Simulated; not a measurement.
# Gd2CCl: parallel and opposed starts, part 2 of 2

Wanted: the moments of Gd2CCl and the energy of each order that was tried.

Plane-wave spin-polarised DFT; first run at PBEsol with U = 6 eV on Gd f; each input names its own settings.

So far, largest site moment (μB): step 2 (order 1, typed as ferro ++) 6.99; step 3 (order 2, typed as antiferro +−) 6.96; step 4 (order 3, typed as antiferro q=(0,0,1/2) +−+−) 6.97.

## 5. Run 4 (antiferro q=(1/2,1/2,1/2) +−−+)

Level of this step: PBEsol with U = 6 eV on Gd f; plane-wave spin-polarised DFT, collinear, default PAW files, self-consistent single point.

A self-consistent run from these starting moments shows which magnetic state they lead to.

The cell is doubled to 8 atoms to hold this order.

This run holds the same structure in another cell (a 7.182 → 14.364 Å, b 7.182 → 13.881 Å, c 14.364 → 13.881 Å, α 29.8 → 15.3°, β 29.8 → 14.9°, γ 29.8 → 14.9°).

input.yaml reads:

```yaml
crystal:
  lattice:
    - [3.6970680756, 2.1345032486, 13.7154415644]
    - [0.0, 2.1345032486, 13.7154415644]
    - [1.8485340378, -1.0672516243, 13.7154415644]
  atoms:
    - { symbol: Gd, position: [0.614742965, 0.77051407, 0.77051407], spin: 7.0 }
    - { symbol: Gd, position: [0.114742965, 0.77051407, 0.77051407], spin: -7.0 }
    - { symbol: Gd, position: [0.885257035, 0.22948593, 0.22948593], spin: -7.0 }
    - { symbol: Gd, position: [0.385257035, 0.22948593, 0.22948593], spin: 7.0 }
    - { symbol: C, position: [0.75, 0.5, 0.5] }
    - { symbol: C, position: [0.25, 0.5, 0.5] }
    - { symbol: Cl, position: [0.0, 0.0, 0.0] }
    - { symbol: Cl, position: [0.5, 0.0, 0.0] }
magnetization:
  spin_polarized: true
kpoints:
  mp_grid: { grid: [6, 12, 12] }
hamiltonian:
  xc: pbesol
  hubbard:
    sites: [{ species: Gd, l: f, u_eff: 6.0 }]
    projectors: ortho-atomic
scf:
  occupations: { method: fermi_dirac, width: 0.1 }
  lower_state_search: "off"
checkpoint:
  write: ground.run
  compress: false
  write_wavefunctions: false
  write_every: 100000
```

The run is started by

```sh
$ dft run input.yaml --threads 4 --pin off --max-ram 8192MiB --backend cpu --events-out ev --progress --plain --runs-dir out
```

Numbers of over 12 decimals in the logs are rounded to 6 here.

The log of the run:

```text
[...]
Crystal: 8 atoms, lattice volume = 162.351 Å³
Basis set: ecut = 420 eV, 3159 PW (Γ)
Bands: 74, of which v1, the nominal top of the filled ones, is band 47 counted from 1 (46 counted from 0)
Symmetry: 12 space group operations
[...]
k-points: 98 of 864
[...]
Starting moments: Σ|m| = 28 μB on 4 of 8 sites
[...]
Free energy (F): -39535.130421 eV
[...]
Internal energy: -39535.035984 eV  (E = F + TS)
E sigma→0 (E₀):  -39535.083203 eV
Entropy (-TS):   -0.094437 eV (-11.805 meV/atom)
Fermi energy:    13.135268 eV
[...]
Occupation matrices written to <dir>
[key lines of the parts left out:]
SCF converged after 16 iterations
Magnetization: 0.0000 μB (47.0000 up, 47.0000 down)
```

Elapsed: 50 s, on 4 threads of Intel Xeon Platinum 8259CL at 2.50GHz (Skylake/Cascade Lake), shared host; peak memory 2.6 GiB; 3.1 min of CPU time.

The run ends antiferromagnetic, with moments up to 6.96 μB, 7.21 meV an atom above the first run in free energy.

## 6. Order 5, typed as antiferro q=(1/2,1/2,1/2) +−+−

The density is converged from the given moments; the state reached depends on that start.

The cell is doubled to 8 atoms to hold this order.

input.yaml, as its differences from that of step 5:

```diff
@@ -8,4 +8,4 @@
     - { symbol: Gd, position: [0.114742965, 0.77051407, 0.77051407], spin: -7.0 }
-    - { symbol: Gd, position: [0.885257035, 0.22948593, 0.22948593], spin: -7.0 }
-    - { symbol: Gd, position: [0.385257035, 0.22948593, 0.22948593], spin: 7.0 }
+    - { symbol: Gd, position: [0.885257035, 0.22948593, 0.22948593], spin: 7.0 }
+    - { symbol: Gd, position: [0.385257035, 0.22948593, 0.22948593], spin: -7.0 }
     - { symbol: C, position: [0.75, 0.5, 0.5] }
```

The log of the run:

```text
[...]
Crystal: 8 atoms, lattice volume = 162.351 Å³
Basis set: ecut = 420 eV, 3159 PW (Γ)
Bands: 74, of which v1, the nominal top of the filled ones, is band 47 counted from 1 (46 counted from 0)
Symmetry: 12 space group operations
[...]
k-points: 98 of 864
[...]
Starting moments: Σ|m| = 28 μB on 4 of 8 sites
[...]
Free energy (F): -39535.186381 eV
[...]
Internal energy: -39535.106636 eV  (E = F + TS)
E sigma→0 (E₀):  -39535.146509 eV
Entropy (-TS):   -0.079745 eV (-9.968 meV/atom)
Fermi energy:    13.188317 eV
[...]
Occupation matrices written to <dir>
[key lines of the parts left out:]
SCF converged after 17 iterations
Magnetization: 0.0000 μB (47.0000 up, 47.0000 down)
```

Wall time 63 s (4 threads); peak memory 2.7 GiB.

The run ends antiferromagnetic, with moments up to 6.99 μB, 0.213 meV an atom above the first run in free energy.

## 7. The states side by side

Lowest of the starts tried; no proof of the ground state. Ranking, by row:

```csv
typed order,final state,order kept,energy over the lowest (meV an atom),energy (meV a magnetic atom),largest moment (μB),net moment (μB a cell),atoms
ferro ++,ferromagnetic,yes,0,0,6.989,14.46,4
"antiferro q=(1/2,1/2,1/2) +-+-",antiferromagnetic,yes,0.213,0.425,6.986,0,8
"antiferro q=(0,0,1/2) +-+-",antiferromagnetic,yes,3.711,7.422,6.971,0,8
antiferro +-,antiferromagnetic,yes,7.005,14.01,6.96,0,4
"antiferro q=(1/2,1/2,1/2) +--+",antiferromagnetic,yes,7.208,14.41,6.96,0,8
```

## 8. Do the couplings give these energies?

Couplings from a run on the lowest state (constrained moments), the nearest shells, then any above a tenth of the largest J:

| pair | distance (Å) | mean J (meV) | range within the shell (meV) |
| --- | --- | --- | --- |
| Gd–Gd | 3.35 | 2.59 | 0 |
| Gd–Gd | 3.70 | 0.483 | 0 |
| Gd–Gd | 4.78 | -0.0314 | 0 |
| Gd–Gd | 4.99 | 0.492 | 0 |
| Gd–Gd | 6.04 | -0.0422 | 0 |
| Gd–Gd | 6.21 | -0.337 | 0 |
| Gd–Gd | 6.40 | -0.308 | 0 |
| Gd–Gd | 7.08 | 0.0241 | 0 |
| Gd–Gd | 8.12 | -0.266 | 0 |

With E = −Σ J e·e over ordered pairs, summed pair by pair out to 11.73 Å, the orders cost (meV a magnetic atom):

| typed order | self-consistent | from the couplings |
| --- | --- | --- |
| ferro ++ | 0.0 | 0.0 |
| antiferro q=(1/2,1/2,1/2) +-+- | 0.4 | 1.3 |
| antiferro q=(0,0,1/2) +-+- | 7.4 | 8.9 |
| antiferro +- | 14.0 | 14.8 |
| antiferro q=(1/2,1/2,1/2) +--+ | 14.4 | 15.2 |

## 9. Outcome

| Quantity | Value |
| --- | --- |
| lowest state found | ferromagnetic (typed ferro ++) |
| largest site moment in that state | 6.99 μB |
| net moment a cell in that state | 14.5 μB |
| next state | antiferromagnetic, 0.425 meV a magnetic atom higher |

**Reading.** Of the runs that finished, the ferromagnetic state from the start «ferro ++» lies lowest, with moments up to 6.99 μB, 0.43 meV a magnetic atom below the next, an antiferromagnetic state. The two lowest states lie so close that the mesh, the functional or spin–orbit coupling could swap them. The moments on Gd change by no more than 1 % between the orders, so they keep their size. A coupling run on the lowest state with moments reads a negative rotation (-0.012 meV a cell at q = (0.00, 0.00, 0.08) of its cell, a point of a coarse mesh), so another order, collinear or not, may lie lower; for orders in the ranking the self-consistent energies outweigh this reading. The couplings rank the orders as the self-consistent runs do; the largest miss is 1.43 meV, on an order at 7.42 meV. These are free energies at a smearing of 0.1 eV; extrapolated to zero width the step to the next state is 0.204 meV a magnetic atom.

**Limits.** Only free energies at a smearing of 0.1 eV are compared; with states at the Fermi level the differences shift at zero width. Only 5 distinct collinear end states were compared; further patterns, canted and longer-period orders are not in the ranking. The cell is a computed entry of a database, at its computed volume; whether it is the phase that this substance takes at low temperature was not checked, so the results belong to this structure alone. The program's own search for lower states was off in the run that this rests on. The 4f shell is half filled, so it carries no orbital moment to first order.

[Logs and program files are shortened in this print: banners, set-up blocks, solver, clock and traceback lines can be left out without a mark of their own.]

[Logs are printed without paths, hosts, clocks, repeated set-up lines and the standing remarks that a program may print on its own settings, such as how far it seeks lower states.]

[Hosts, paths, dates, database ids (printed as entryN), source tags and the programs' standing remarks are cut or masked in the printed files.]

[Where a cell is said to come from a database of computed structures, the database is the Materials Project.]
